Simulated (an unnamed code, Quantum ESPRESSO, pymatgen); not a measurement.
# Which functional reproduces the cell of SrMoO4?, part 2 of 2

A determination of SrMoO4 (doi:10.1107/S0021889813020335, 2013; from the Crystallography Open Database) has the symmetry I4_1/a by its coordinates and, in the standard setting, a = 5.4026 Å, c = 12.0411 Å, at 298 K. The entry comes from a compilation or from a paper whose title names another subject. Of 2 other database entries left by a screen for date, conditions and known doubts (one for each paper, copies merged, outliers from papers on other subjects dropped), 2 agree within 0.3 % on the edges; their volumes differ by -0.7 to -0.4 %. The calculations give a static lattice, without the thermal and zero-point expansion that the measured cell holds, so a cell somewhat smaller than measured can be the better one. How near does each level of theory come, and at what cost?

Plane-wave DFT relaxations.

So far, conv a (Å): step 2 (PBEsol, the base run) 5.38; step 3 (LDA) 5.32.

### Step 4. r2SCAN

Level of this step: DFT, r2SCAN, plane waves, PAW files of the set soft_1, scalar-relativistic, no spin, cell and ions relaxed at zero pressure, no thermal or zero-point expansion; PAW set soft_1 (unnamed code).

One rung up, r2SCAN tells covalent, metallic and weak bonds apart. The cutoff is 500 eV.

Contents of input.yaml:

```yaml
crystal:
  lattice:
    - [-2.7013235, 2.7013235, 6.02056]
    - [2.7013235, -2.7013235, 6.02056]
    - [2.7013235, 2.7013235, -6.02056]
  atoms:
    - { symbol: Sr, position: [0.75, 0.25, 0.5] }
    - { symbol: Sr, position: [0.0, 0.0, 0.0] }
    - { symbol: Mo, position: [0.25, 0.75, 0.5] }
    - { symbol: Mo, position: [0.5, 0.5, 0.0] }
    - { symbol: O, position: [0.03489, 0.9031, 0.59539] }
    - { symbol: O, position: [0.6531, 0.55771, 0.36821] }
    - { symbol: O, position: [0.30771, 0.4395, 0.40461] }
    - { symbol: O, position: [0.1895, 0.28489, 0.63179] }
    - { symbol: O, position: [0.71511, 0.3469, 0.90461] }
    - { symbol: O, position: [0.0969, 0.69229, 0.13179] }
    - { symbol: O, position: [0.44229, 0.8105, 0.09539] }
    - { symbol: O, position: [0.5605, 0.96511, 0.86821] }
kpoints:
  mp_grid: { grid: [7, 7, 7] }
scf:
  occupations: { method: fermi_dirac, width: 0.05 }
hamiltonian:
  xc: r2scan
  pseudopotentials: { kind: paw, paw: { folder: soft_1 } }
relax:
  f_tol: 0.01
  max_steps: 60
  cell: { stress_tol: 0.02 }
output:
  forces: true
  stress: true
```

The run is started by

```console
$ dft run input.yaml --threads 4 --pin off --max-ram 8192MiB --backend cpu --events-out ev --progress --plain --runs-dir out
```

Numbers of over 12 decimals in the logs are rounded to 6 here.

The log of the run:

```text
[...]
Crystal: 12 atoms, lattice volume = 175.732 Å³
Basis set: ecut = 500 eV, 4381 PW (Γ), exchange–correlation on 216×216×216 points (64 copies of the dense FFT grid, shifted against one another)
Bands: 60, of which v1, the nominal top of the filled ones, is band 48 counted from 1 (47 counted from 0)
Symmetry: 8 space group operations
[...]
k-points: 52 of 343
[...]
- { symbol: O, position: [0.030636, 0.904773, 0.598397] }
    - { symbol: O, position: [0.654773, 0.556375, 0.374136] }
    - { symbol: O, position: [0.306375, 0.432239, 0.401603] }
    - { symbol: O, position: [0.182239, 0.280636, 0.625864] }
    - { symbol: O, position: [0.719364, 0.345227, 0.901603] }
    - { symbol: O, position: [0.095227, 0.693625, 0.125864] }
    - { symbol: O, position: [0.443625, 0.817761, 0.098397] }
    - { symbol: O, position: [0.567761, 0.969364, 0.874136] }
[key lines of the parts left out:]
SCF converged after 6 iterations
Free energy (F): -21606.677208 eV
Fermi energy:    8.030753 eV
P = ⅓ Tr σ = 0.0126 GPa (0.126 kbar)
```

Run time: 2 min. Hardware: 4 threads of Arm Neoverse V1, shared host; peak memory 1.5 GiB; 7.7 min of CPU time.

The PAW files were generated with PBE; the program regenerates their frozen core for this functional.

Conventional cell: a = 5.4105 Å (+0.15 %), c = 11.9847 Å (-0.47 %); volume 14.618 Å³ an atom.

r2SCAN: volume error -0.2 %, against -1.9 % for PBEsol; the edges move by 0.70 % at most.

### Step 5. PBEsol, fixed cell

Holding the measured cell shows how hard the functional pushes on it, and relaxing the atoms shows whether the given positions are at rest.

Changes to input.yaml since step 4:

```diff
@@ -23,4 +23,4 @@
 hamiltonian:
-  xc: r2scan
-  pseudopotentials: { kind: paw, paw: { folder: soft_1 } }
+  xc: pbesol
+  pseudopotentials: { kind: paw, paw: { folder: soft_1 }, xc_functional: pbe }
 relax:
@@ -28,3 +28,2 @@
   max_steps: 60
-  cell: { stress_tol: 0.02 }
 output:
```

The log of the run:

```text
[...]
- { symbol: O, position: [0.031618, 0.906258, 0.600581] }
    - { symbol: O, position: [0.656258, 0.555677, 0.374640] }
    - { symbol: O, position: [0.305677, 0.431037, 0.399419] }
    - { symbol: O, position: [0.181037, 0.281618, 0.625360] }
    - { symbol: O, position: [0.718382, 0.343742, 0.899419] }
    - { symbol: O, position: [0.093742, 0.694323, 0.125360] }
    - { symbol: O, position: [0.444323, 0.818963, 0.100581] }
    - { symbol: O, position: [0.568963, 0.968382, 0.874640] }
[key lines of the parts left out:]
SCF converged after 5 iterations
Free energy (F): -21277.044729 eV
Fermi energy:    8.077566 eV
P = ⅓ Tr σ = -1.2683 GPa (-12.683 kbar)
```

Wall time 35 s (4 threads); peak memory 0.83 GiB.

Fixed cell: the pressure is -1.3 GPa, so this level wants a smaller cell; atoms move by 0.045 Å at most.

### Step 6. PBEsol, varied settings

The next run changes the settings shown in the input.

Changes to input.yaml since step 5:

```diff
@@ -21,3 +21,3 @@
 scf:
-  occupations: { method: fermi_dirac, width: 0.05 }
+  max_iter: 100
 hamiltonian:
@@ -28,2 +28,3 @@
   max_steps: 60
+  cell: { stress_tol: 0.02 }
 output:
```

The log of the run:

```text
Error: YAML parse error: `scf.occupations.method` is required: fixed only where the cell keeps a band gap throughout the run, explicit beside scf.occupations.values (under evaluate: without them), else a smearing such as fermi_dirac (scf.occupations.width is optional; its entry in the input reference gives the default)
```

Wall time 0.03 s (4 threads); peak memory 0.023 GiB.

The run ended with an error.

The program's message: “Error: YAML parse error: `scf.occupations.method` is required: fixed only where the cell keeps a band gap throughout the run, explicit beside scf.occupations.values (under evaluate: without them), els …”

The change that led to it: scf.occupations = null.

### Step 7. All runs together

```
   run  Δa (%)  Δc (%)     c/a  ΔV (%)  largest atom shift from the start (Å)  wall time
PBEsol   -0.38   -1.16  2.2113    -1.9                                  0.054       90 s
   LDA   -1.58   -3.31  2.1897    -6.3                                  0.080       79 s
r2SCAN   +0.15   -0.47  2.2151    -0.2                                  0.042      2 min
```

The measured c/a is 2.2288. Shifts are changes of fractional coordinates times the final cell. The unnamed code times are on 4 threads of Arm Neoverse V1, shared host.

### Step 8. Results

```
measured volume                            : 14.644 Å³ an atom
range over the levels shown, base settings : -6.3 to -0.2 %
a, r2SCAN                                  : 5.4105 Å (measured 5.4026 Å)
c, r2SCAN                                  : 11.9847 Å (measured 12.0411 Å)
```

What this shows: Among the levels shown here at base settings, nearest the measured volume is r2SCAN (-0.2 %) and furthest LDA (-6.3 %). Thermal and zero-point motion add to the measured volume, from a few tenths of a percent in stiff or open networks to a few percent in soft salts, soft metals and crystals of the lightest elements, and a static lattice lacks it, so the fair target lies somewhat below the measured value, by an amount that wasn't calculated. The other entries differ from the reference by up to 0.7 % in volume. The order among levels that lie close together is therefore not settled, and convergence was looked at for the base level at most. PBEsol adds 4.4 points of volume to LDA, and both lie below the measurement. No denser mesh or higher cutoff was run at the base level, so convergence in that isn't shown. Among the unnamed-code levels shown, wall times run from 79 s (LDA) to 2 min (r2SCAN); they depend on the number of relaxation steps and on a shared host as well as on the functional. The series held 3 more runs that this account leaves out, of which 1 didn't finish. A further level at base settings is among them, so «nearest», «furthest» and the ranges hold for the levels shown alone.

[Logs are printed without paths, hosts, clocks, repeated set-up lines and the standing remarks that a program may print on its own settings, such as how far it seeks lower states.]

[Hosts, paths, dates, database ids (printed as entryN), source tags and the programs' standing remarks are cut or masked in the printed files.]

[Quantum ESPRESSO's closing line is left out.]

[This study's Quantum ESPRESSO runs used version 7.5.]
